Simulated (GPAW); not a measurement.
# Nb L₃ ELNES/XANES of NbRu (C2/m) from DFT, part 2 of 2

What does one-electron theory with a core hole give for the Nb L₃ edge of NbRu (C2/m)?

GPAW 26.7.0; X-ray absorption from dipole matrix elements to empty bands, plane-wave PAW LDA.

So far. Step 2 (The field without a hole): The mesh shows no gap, so the system is treated as a metal and the core electron is put at the Fermi level (neutral cell). Step 3 (Spectrum without a core hole, Nb atom 2): Main maxima below 30 eV (height): 2.6 eV (3.30) and 11.4 eV (0.70). At an L edge the dipole rule selects empty d (and weakly s) states on the absorber, and the strong line at the onset measures the empty part of its d band.

### Step 5. Spectrum with XCH, Nb atom 2

The holes are 5.4 Å apart. In GPAW the data set carries the hole's charge, so charge=0 means a charged cell and charge=-1 a neutral one. The excited electron is kept in the cell, where it fills the lowest empty states and screens the hole. After the field has converged, empty bands are computed with the density fixed and the dipole matrix elements are summed.

File xas.py:

```python
import numpy as np
from ase import Atoms
from ase.parallel import parprint, paropen
from gpaw import GPAW, PW, FermiDirac, Mixer, MixerDif, setup_paths
from gpaw.test import gen
setup_paths.insert(0, '.')
gen('Nb', name='fch2p', xcname='LDA', corehole=(2, 1, 1), write_xml=True)
from gpaw.mpi import world
world.barrier()

atoms = Atoms('Ru4Nb4',
    cell=[[0.01448657, 3.27425, -4.23708702],
     [0.01448657, -3.27425, -4.23708702],
     [-4.6578665, 3.27425, 0]],
    scaled_positions=[[0, 0.5, 0.5],
     [0, 0.5, 0],
     [0.5, 0, 0.5],
     [0.5, 0, 0],
     [0, 0, 0],
     [0, 0, 0.5],
     [0.5, 0.5, 0],
     [0.5, 0.5, 0.5]],
    pbc=True)
atoms.calc = calc = GPAW(legacy_gpaw=True, mode=PW(430), xc='LDA', setups={4: 'fch2p'},
    kpts={'size': (6, 6, 6), 'gamma': True}, occupations=FermiDirac(0.1),
    charge=-1, mixer=Mixer(0.1, 5, 50), maxiter=150,
    convergence={'density': 0.0001}, txt='scf.txt')
energy = atoms.get_potential_energy() + calc.get_reference_energy()
ef = calc.get_fermi_level()
out = dict(energy=energy, fermi=ef, forces=atoms.get_forces().tolist())
parprint(f'all-electron energy {energy:.4f} eV, Fermi level {ef:.4f} eV')
ev = np.array([[calc.get_eigenvalues(k, s) for k in range(len(calc.get_ibz_k_points()))] for s in range(calc.get_number_of_spins())])
out['homo'], out['lumo'], out['counts'] = ev[ev < ef].max(), ev[ev > ef].min(), sorted(set((ev < ef).sum((0, 2)).tolist()))
out['filled'] = (ev[:, 0] < ef).sum(1).tolist()

from ase.units import Ha
from gpaw.xas import dipole_matrix_elements
nb = int(calc.get_number_of_electrons() / 2) + 120
top, nb = nb, nb + 8 + nb // 12
nscf = calc.fixed_density(kpts={'size': (6, 6, 6), 'gamma': True}, nbands=nb,
    convergence={'bands': top, 'eigenstates': 1e-5}, maxiter=60, txt='nscf.txt')
cell = atoms.cell.array
ops = [cell.T @ U.T @ np.linalg.inv(cell.T) for U in nscf.wfs.kd.symmetry.op_scc]
E = np.arange(-6, 34, 0.1)
fwhm = np.interp(E, [4, 25], [1.66, 3.5])
Y, X, zero, highest = 0, 0, 1e9, 1e9
for spin in range(nscf.get_number_of_spins()):
    wfs = nscf.wfs
    A = dipole_matrix_elements(wfs.setups[4])
    eps = np.zeros((wfs.kd.nibzkpts, nb))
    d = np.zeros((3, A.shape[1], wfs.kd.nibzkpts, nb), complex)
    for kpt in wfs.kpt_u:
        if kpt.s == spin and 4 in kpt.P_ani:
            eps[kpt.k] = kpt.eps_n * Ha
            d[:, :, kpt.k] = (kpt.weight * wfs.nspins / 2) ** 0.5 * np.inner(A, kpt.P_ani[4])
    world.sum(eps)
    world.sum(d)
    T = np.einsum('amkn,bmkn->abkn', d, d.conj()).real
    T = sum(np.einsum('ai,ijkn,bj->abkn', R, T, R) for R in ops) / len(ops)
    empty = eps > ef
    zero, highest = min(zero, eps[empty].min()), min(highest, eps[:, top - 1].min())
    lines = [(eps, T, empty)] if spin == 0 else lines + [(eps, T, empty)]
for eps, T, empty in lines:
    f = np.einsum('aakn->akn', T).reshape(3, -1)
    x = eps.ravel() - zero
    w = np.interp(x, E, fwhm) / 2.35482
    g = np.exp(-0.5 * ((E[:, None] - x) / w) ** 2) / (w * (2 * np.pi) ** 0.5)
    Y = Y + (f * empty.ravel()) @ g.T
    X = X + (f * ~empty.ravel()) @ g.T
out.update(E=E.round(2).tolist(), xas=Y.tolist(), xes=X.tolist(), zero=zero, valid=highest - zero, nk=len(eps), nb=nb)
for i in range(0, len(E), 10):
    parprint(f'{E[i]:7.2f}', *(f'{v:10.3e}' for v in Y[:, i]))
import json
with paropen('out.json', 'w') as f:
    json.dump(out, f)
```

Started as:

```bash
OMP_NUM_THREADS=1 mpirun -n 2 gpaw python xas.py
```

Numbers of over 12 decimals in the logs are rounded to 6 here.

Log:

```text
Input parameters:
  charge: -1
  convergence: {density: 0.0001}
  kpts: {gamma: True,
         size: (6, 6, 6)}
  maxiter: 150
  mixer: {backend: pulay,
          beta: 0.1,
          method: separate,
          nmaxold: 5,
          weight: 50}
  mode: {ecut: 430.0,
         name: pw}
  occupations: {fixmagmom: False,
                name: fermi-dirac,
                width: 0.1}
  setups: {4: fch2p}

Initialize ...

[... PAW data sets ...]

Reference energy: -905277.112228  # eV

Spin-paired calculation

[... convergence settings ...]
Symmetries present (total): 4
  [... symmetry matrices ...]

216 k-points: 6 x 6 x 6 Monkhorst-Pack grid + [1/12,1/12,1/12]
68 k-points in the irreducible part of the Brillouin zone
       k-points in crystal coordinates                weights
   0:     0.00000000    0.00000000    0.00000000          1/216
   1:     0.00000000    0.00000000    0.16666667          2/216
   2:     0.00000000    0.00000000    0.33333333          2/216
   3:     0.00000000    0.00000000    0.50000000          1/216
   4:     0.16666667   -0.16666667   -0.33333333          2/216
   5:     0.16666667   -0.16666667    0.16666667          2/216
   6:     0.16666667   -0.16666667    0.33333333          4/216
   7:     0.16666667   -0.16666667    0.50000000          4/216
   8:     0.16666667    0.00000000   -0.33333333          4/216
   9:     0.16666667    0.00000000   -0.16666667          4/216
          ...
  67:     0.50000000    0.50000000    0.50000000          1/216

Wave functions: Plane wave expansion
  Cutoff energy: 430.000 eV
  Number of coefficients (min, max): 2581, 2639
  Pulay-stress correction: 0.000000 eV/Ang^3 (de/decut=0.000000)
  Using FFTW library
  Wavefunction extrapolation:
    Improved wavefunction reuse through dual PAW basis

Occupation numbers: Fermi-Dirac:
  width: 0.1000  # eV

Eigensolver
   Davidson(niter=2)

Densities:
  Coarse grid: 28*28*28 grid
  Fine grid: 56*56*56 grid
  Total Charge: 0.000000

Density mixing:
  Method: separate
  Backend: pulay
  Linear mixing parameter: 0.1
  old densities: 5
  Width of damping distribution: 1.1
  Damping of long wavelength oscillations: 50

[... Hamiltonian set-up ...]
Number of atoms: 8
Number of atomic orbitals: 104
Number of bands in calculation: 75
Number of valence electrons: 117
Bands to converge: occupied

... initialized

Initializing position-dependent things.

Density initialized from atomic densities
Creating initial wave functions:
  75 bands from LCAO basis set

         Nb
              Nb
          Ru
               Ru
        Ru
             Ru
         Nb
              Nb

Atomic positions and initial magnetic moments

Positions:
   0 Ru    -2.321690    0.000000   -2.118544    ( 0.0000,  0.0000,  0.0000)
   1 Ru     0.007243   -1.637125   -2.118544    ( 0.0000,  0.0000,  0.0000)
   2 Ru    -2.321690    3.274250   -2.118544    ( 0.0000,  0.0000,  0.0000)
   3 Ru     0.007243    1.637125   -2.118544    ( 0.0000,  0.0000,  0.0000)
   4 Nb     0.000000    0.000000    0.000000    ( 0.0000,  0.0000,  0.0000)
   5 Nb    -2.328933    1.637125    0.000000    ( 0.0000,  0.0000,  0.0000)
   6 Nb     0.014487    0.000000   -4.237087    ( 0.0000,  0.0000,  0.0000)
   7 Nb    -2.314447    1.637125   -4.237087    ( 0.0000,  0.0000,  0.0000)

Unit cell:
           periodic     x           y           z      points  spacing
  1. axis:    yes    0.014487    3.274250   -4.237087    28     0.1619
  2. axis:    yes    0.014487   -3.274250   -4.237087    28     0.1616
  3. axis:    yes   -4.657866    3.274250    0.000000    28     0.1664

  Lengths:   5.354795   5.354795   5.693543
  Angles:  110.723175  69.547745  75.390482

Effective grid spacing dv^(1/3) = 0.1806

iter:   1  -109.539423
iter:   2  -102.884121   -0.79  -1.10
iter:   3   -99.973340   -1.29  -1.23
iter:   4   -97.813208   -0.97  -1.37
iter:   5   -97.799198   -2.08  -1.75
iter:   6   -97.934423   -2.48  -1.83
iter:   7   -97.742365   -1.92  -1.85
iter:   8   -97.740654   -3.23  -2.75
iter:   9   -97.739037c  -4.39  -2.80
iter:  10   -97.738536c  -3.48  -2.87
iter:  11   -97.736738c  -4.46  -3.07
iter:  12   -97.736689c  -4.73  -3.32
iter:  13   -97.736625c  -4.75  -3.30
iter:  14   -97.736533c  -5.97  -3.79
iter:  15   -97.736488c  -6.21  -4.03c
iter:  16   -97.736502c  -7.25  -4.19c
iter:  17   -97.736494c  -7.23  -4.21c
iter:  18   -97.736483c  -6.88  -4.41c
iter:  19   -97.736487c  -8.13c -4.69c

Converged after 19 iterations.

Dipole moment: (0.000000, 0.000000, 0.000000) |e|*Ang

Energy contributions relative to reference atoms: (reference = -905277.112228)

Kinetic:        -44.284794
Potential:       +6.718913
External:        +0.000000
XC:             -58.772056
Entropy (-ST):   -0.338369
Local:           -1.229365
SIC:             +0.000000
--------------------------
Free energy:    -97.905671
Extrapolated:   -97.736487

Showing only first 2 kpts
 Kpt  Band  Eigenvalues  Occupancy
  0    56     12.73145    0.00010
  0    57     12.85960    0.00003
  0    58     12.92814    0.00001
  0    59     12.93246    0.00001

  1    56     12.19492    0.02014
  1    57     12.19876    0.01939
  1    58     12.24974    0.01169
[...]
Fermi level: 11.73612

No gap
No difference between direct/indirect transitions

Forces in eV/Ang:
  0 Ru    0.00000    0.00000    0.00000
  1 Ru   -0.00000    0.00000   -0.00000
  2 Ru    0.00000    0.00000    0.00000
  3 Ru    0.00000   -0.00000   -0.00000
  4 Nb    0.00000    0.00000    0.00000
  5 Nb    0.00000    0.00000    0.00000
  6 Nb    0.00000    0.00000    0.00000
  7 Nb    0.00000    0.00000    0.00000
Scalar-relativistic atomic LDA calculation for Nb (Niobium, Z=41)
Core hole in 2p state (2p occupation: 5.0)
750 radial gridpoints.
|------------------------------------------------|
|------------------------------------------------|
[... the atom generator's iteration count ...]

Energy contributions:
-------------------------
Kinetic:    +3834.748625
XC:          -110.463744
Potential:  -7450.550869
-------------------------
Total:      -3726.265988

state      eigenvalue         ekin         rmax
-----------------------------------------------
1s^2.0 :  -695.509026   875.489633        0.024
2s^2.0 :   -99.981726   179.335408        0.133
2p^5.0 :   -90.163761   173.145054        0.106
3s^2.0 :   -17.404259    47.824774        0.391
3p^6.0 :   -14.083798    44.572625        0.382
3d^10.0:    -8.600976    40.072350        0.322
4s^2.0 :    -2.669033    10.970190        0.999
4p^6.0 :    -1.758002     8.941794        1.076
4d^4.0 :    -0.486098     4.604147        1.348
5s^1.0 :    -0.406661     1.556746        2.750
5p^0.0 :    -0.251872     1.010601        3.376
-----------------------------------------------
(units: Bohr and Hartree)

Generating PAW setup
Kinetic energy of the core from tauc = 3809.567200001265
Cutoffs:
rc(s)=2.500
rc(p)=2.500
rc(d)=2.350
rc(vbar)=2.410
rc(comp)=2.400
rc(nct)=2.500

Kinetic energy of the core states: 3739.184151
Charge: 1.0
Core electrons: 27.0
Valence electrons: 13.0
Pseudo-core charge: 0.000259
Shape function alpha=1.736
Pseudo-electron charge 6.179870
state    eigenvalue         norm
--------------------------------
4s(2) :    -2.669033     0.376689
5s(1) :    -0.406661     0.988049
4p(6) :    -1.758002     0.308854
5p(0) :    -0.251872     0.970220
4d(4) :    -0.486098     0.646265
*d    :     0.513902
--------------------------------

Diagonalizing with gridspacing h=0.050

state   all-electron     PAW
-------------------------------
4s:      -2.669033    -2.669484
4p:      -1.758002    -1.758878
4d:      -0.486098    -0.486625
*f:                   -0.027948
-------------------------------
<dir> UserWarning: Initial realspace grid (27,27,28) inconsistent with symmetries.
  warnings.warn(
<dir> UserWarning: Using symmetrized grid: (28,28,28).

  warnings.warn('Using symmetrized grid: ({},{},{}).\n'.format(*N_c))
<dir> UserWarning: Initial realspace grid (27,27,28) inconsistent with symmetries.
  warnings.warn(
<dir> UserWarning: Using symmetrized grid: (28,28,28).

  warnings.warn('Using symmetrized grid: ({},{},{}).\n'.format(*N_c))
all-electron energy -905374.8487 eV, Fermi level 11.7361 eV
[...]
31.00  8.774e-06  9.692e-06  9.038e-06
  32.00  9.060e-06  9.907e-06  8.995e-06
  33.00  8.926e-06  9.595e-06  8.853e-06
```

Elapsed: 21 min, on 2 MPI ranks of Arm Neoverse N1, shared host; peak memory 0.87 GiB; 41 min of CPU time.

The Nb L₃ spectrum, Nb atom 2, excited-electron core hole (neutral cell) (energy from the lowest empty level; intensity scaled to a mean of 1 over the first 20 eV; polarised curves are means over the symmetry-equivalent atoms):

| E (eV) | isotropic | ε ∥ x | ε ∥ y | ε ∥ z |
| --- | --- | --- | --- | --- |
| -2.00 | 0.01 | 0.01 | 0.00 | 0.01 |
| -1.25 | 0.09 | 0.09 | 0.08 | 0.11 |
| -0.50 | 0.64 | 0.62 | 0.56 | 0.74 |
| 0.25 | 1.91 | 1.78 | 1.74 | 2.22 |
| 1.00 | 3.20 | 2.99 | 3.03 | 3.59 |
| 1.75 | 3.63 | 3.53 | 3.49 | 3.88 |
| 2.50 | 2.93 | 2.81 | 2.97 | 2.99 |
| 3.25 | 1.88 | 1.79 | 2.07 | 1.77 |
| 4.00 | 1.13 | 1.22 | 1.27 | 0.90 |
| 4.75 | 0.78 | 0.95 | 0.82 | 0.57 |
| 5.50 | 0.63 | 0.75 | 0.60 | 0.53 |
| 6.25 | 0.53 | 0.58 | 0.48 | 0.52 |
| 7.00 | 0.45 | 0.47 | 0.41 | 0.46 |
| 7.75 | 0.37 | 0.36 | 0.35 | 0.39 |
| 8.50 | 0.35 | 0.30 | 0.36 | 0.40 |
| 9.25 | 0.45 | 0.35 | 0.48 | 0.52 |
| 10.00 | 0.59 | 0.48 | 0.63 | 0.66 |
| 10.75 | 0.66 | 0.60 | 0.68 | 0.70 |
| 11.50 | 0.68 | 0.68 | 0.67 | 0.68 |
| 12.25 | 0.67 | 0.71 | 0.66 | 0.65 |
| 13.00 | 0.67 | 0.71 | 0.65 | 0.63 |
| 13.75 | 0.67 | 0.72 | 0.66 | 0.63 |
| 14.50 | 0.67 | 0.73 | 0.65 | 0.63 |
| 15.25 | 0.65 | 0.71 | 0.64 | 0.62 |
| 16.00 | 0.62 | 0.65 | 0.61 | 0.59 |
| 16.75 | 0.59 | 0.58 | 0.61 | 0.57 |
| 17.50 | 0.58 | 0.55 | 0.62 | 0.56 |
| 18.25 | 0.59 | 0.55 | 0.63 | 0.59 |
| 19.00 | 0.60 | 0.57 | 0.61 | 0.62 |
| 19.75 | 0.57 | 0.55 | 0.55 | 0.60 |
| 20.50 | 0.51 | 0.50 | 0.48 | 0.54 |
| 21.25 | 0.45 | 0.45 | 0.44 | 0.48 |
| 22.00 | 0.43 | 0.44 | 0.43 | 0.44 |
| 22.75 | 0.45 | 0.46 | 0.45 | 0.44 |
| 23.50 | 0.48 | 0.50 | 0.47 | 0.47 |
| 24.25 | 0.51 | 0.53 | 0.49 | 0.50 |
| 25.00 | 0.52 | 0.54 | 0.50 | 0.52 |
| 25.75 | 0.52 | 0.54 | 0.50 | 0.53 |
| 26.50 | 0.52 | 0.53 | 0.51 | 0.52 |
| 27.25 | 0.52 | 0.52 | 0.52 | 0.52 |
| 28.00 | 0.53 | 0.51 | 0.53 | 0.53 |
| 28.75 | 0.53 | 0.51 | 0.54 | 0.53 |
| 29.50 | 0.53 | 0.51 | 0.55 | 0.54 |
| 30.25 | 0.53 | 0.51 | 0.56 | 0.53 |
| 31.00 | 0.54 | 0.52 | 0.57 | 0.53 |
| 31.75 | 0.55 | 0.53 | 0.58 | 0.53 |

Main maxima below 30 eV (height): 1.6 eV (3.65) and 11.4 eV (0.68). 

### Step 6. Spectrum with XCH, Nb atom 2

Another set-up is tried: limit of SCF steps to 4.

xas.py: that of step 5 with these lines changed.

```diff
@@ -25,3 +25,3 @@
     kpts={'size': (6, 6, 6), 'gamma': True}, occupations=FermiDirac(0.1),
-    charge=-1, mixer=Mixer(0.1, 5, 50), maxiter=150,
+    charge=-1, mixer=Mixer(0.1, 5, 50), maxiter=4,
     convergence={'density': 0.0001}, txt='scf.txt')
@@ -39,3 +39,3 @@
 top, nb = nb, nb + 8 + nb // 12
-nscf = calc.fixed_density(kpts={'size': (6, 6, 6), 'gamma': True}, nbands=nb,
+nscf = calc.fixed_density(kpts={'size': (4, 4, 4), 'gamma': True}, nbands=nb,
     convergence={'bands': top, 'eigenstates': 1e-5}, maxiter=60, txt='nscf.txt')
```

Log:

```text
Input parameters:
  charge: -1
  convergence: {density: 0.0001}
  kpts: {gamma: True,
         size: (6, 6, 6)}
  maxiter: 4
  mixer: {backend: pulay,
          beta: 0.1,
          method: separate,
          nmaxold: 5,
          weight: 50}
  mode: {ecut: 430.0,
         name: pw}
  occupations: {fixmagmom: False,
                name: fermi-dirac,
                width: 0.1}
  setups: {4: fch2p}

Initialize ...

[... PAW data sets ...]

Reference energy: -905277.112228  # eV

Spin-paired calculation

[... convergence settings ...]
Symmetries present (total): 4
[...]
Effective grid spacing dv^(1/3) = 0.1806

iter:   1  -109.539423
iter:   2  -102.884121   -0.79  -1.10
iter:   3   -99.973340   -1.29  -1.23
iter:   4   -97.813208   -0.97  -1.37

Did not converge!

Here are some tips:

1) Make sure the geometry and spin-state is physically sound.
2) Use less aggressive density mixing.
3) Solve the eigenvalue problem more accurately at each scf-step.
4) Use a smoother distribution function for the occupation numbers.
5) Try adding more empty states.
6) Use enough k-points.
7) Don't let your structure optimization algorithm take too large steps.
8) Solve the Poisson equation more accurately.
9) Better initial guess for the wave functions.

See details here:
```

Wall time 2.5 min (2 MPI ranks); peak memory 0.41 GiB.

The step limit was set too low: the run stopped before it met its threshold, however near it may have come, and gives no result to build on.

### Step 7. What the core hole does

Both curves are counted from their own zero, so only the shift of weight within the empty states shows.

| E (eV) | no hole | XCH |
| --- | --- | --- |
| -2.0 | 0.00 | 0.01 |
| -1.0 | 0.10 | 0.19 |
| 0.0 | 0.72 | 1.43 |
| 1.0 | 1.69 | 3.20 |
| 2.0 | 2.89 | 3.51 |
| 3.0 | 3.16 | 2.21 |
| 4.0 | 1.89 | 1.13 |
| 5.0 | 0.98 | 0.72 |
| 6.0 | 0.72 | 0.56 |
| 7.0 | 0.58 | 0.45 |
| 8.0 | 0.42 | 0.35 |
| 9.0 | 0.39 | 0.41 |
| 10.0 | 0.57 | 0.59 |
| 11.0 | 0.69 | 0.67 |
| 12.0 | 0.69 | 0.67 |
| 13.0 | 0.69 | 0.67 |
| 14.0 | 0.69 | 0.67 |
| 15.0 | 0.68 | 0.66 |
| 16.0 | 0.64 | 0.62 |
| 17.0 | 0.59 | 0.58 |
| 18.0 | 0.60 | 0.59 |
| 19.0 | 0.63 | 0.60 |
| 20.0 | 0.60 | 0.55 |
| 21.0 | 0.51 | 0.47 |
| 22.0 | 0.45 | 0.43 |
| 23.0 | 0.45 | 0.46 |
| 24.0 | 0.49 | 0.50 |
| 25.0 | 0.52 | 0.52 |
| 26.0 | 0.53 | 0.52 |
| 27.0 | 0.53 | 0.52 |
| 28.0 | 0.53 | 0.53 |
| 29.0 | 0.53 | 0.53 |
| 30.0 | 0.53 | 0.53 |
| 31.0 | 0.54 | 0.54 |
| 32.0 | 0.56 | 0.55 |

With each curve scaled to its own mean, the area from −2 to 6 eV with the hole is 12.7 against 11.8, and the centre of weight from −1 to 20 eV moves by -0.6 eV (first and strongest maxima below 20 eV: 2.6 eV (3.30) and 11.4 eV (0.70) without the hole, 1.6 eV (3.65) and 11.4 eV (0.68) with it); the shape changes all the same, by 37 % r.m.s.

### Step 8. Outcome

```yaml
absorber_and_edge: Nb L₃, atom 2 of the ground-state input (counted from 1)
surroundings: 4 Ru at 2.68 Å, 4 Nb at 2.85 Å, 4 Ru at 3.14 to 3.15 Å and 2 Nb at 3.27 Å (14-fold, site symmetry 2/m)
highest_intensity_below_24_ev: 1.6 eV above the zero, height 3.65
```

In words: The Nb L₃ edge of atom 2, with 4 Ru at 2.68 Å, 4 Nb at 2.85 Å, 4 Ru at 3.14 to 3.15 Å and 2 Nb at 3.27 Å (14-fold, site symmetry 2/m), has its highest intensity of the first 24 eV at 1.6 eV above the zero, 3.7 times the mean level of the first 20 eV (Gaussian full width 1.66 eV up to 4 eV, rising linearly to 3.5 eV at 25 eV). With each curve scaled to its own mean, the area from −2 to 6 eV with the hole is 12.7 against 11.8, and the centre of weight from −1 to 20 eV moves by -0.6 eV (first and strongest maxima below 20 eV: 2.6 eV (3.30) and 11.4 eV (0.70) without the hole, 1.6 eV (3.65) and 11.4 eV (0.68) with it); the shape changes all the same, by 37 % r.m.s. At the Nb L₃ edge of atom 2 polarisation matters most near 0.8 eV, where the curves differ by 0.6 on this scale. Only the L₃ part is meant: spin–orbit coupling of the core level isn't computed and the L₂ copy isn't added. The script folds with a Gaussian, whereas the core hole's own line is a Lorentzian, so the onset is too steep and the first peak too high. The holes are only 5.4 Å apart, so the shape is probably not converged with cell size; no larger cell was run here. The structure is a computed Materials Project entry and may be a hypothetical form.

[Banner, clock and machine lines of the logs are left out without a mark of their own.]

[Logs are printed without paths, hosts, clocks, repeated set-up lines and the standing remarks that a program may print on its own settings, such as how far it seeks lower states.]

[Hosts, paths, dates, database ids (printed as entryN), source tags and the programs' standing remarks are cut or masked in the printed files.]

[Lists of maxima count a maximum above −3 eV only where it reaches 4 % of the highest in the window and stands out from its surroundings by 2 % of it (1.5 % where it reaches 55 %); shoulders and weaker maxima are passed over, and of the rest the first, up to two pre-edge ones and the few strongest are named.]
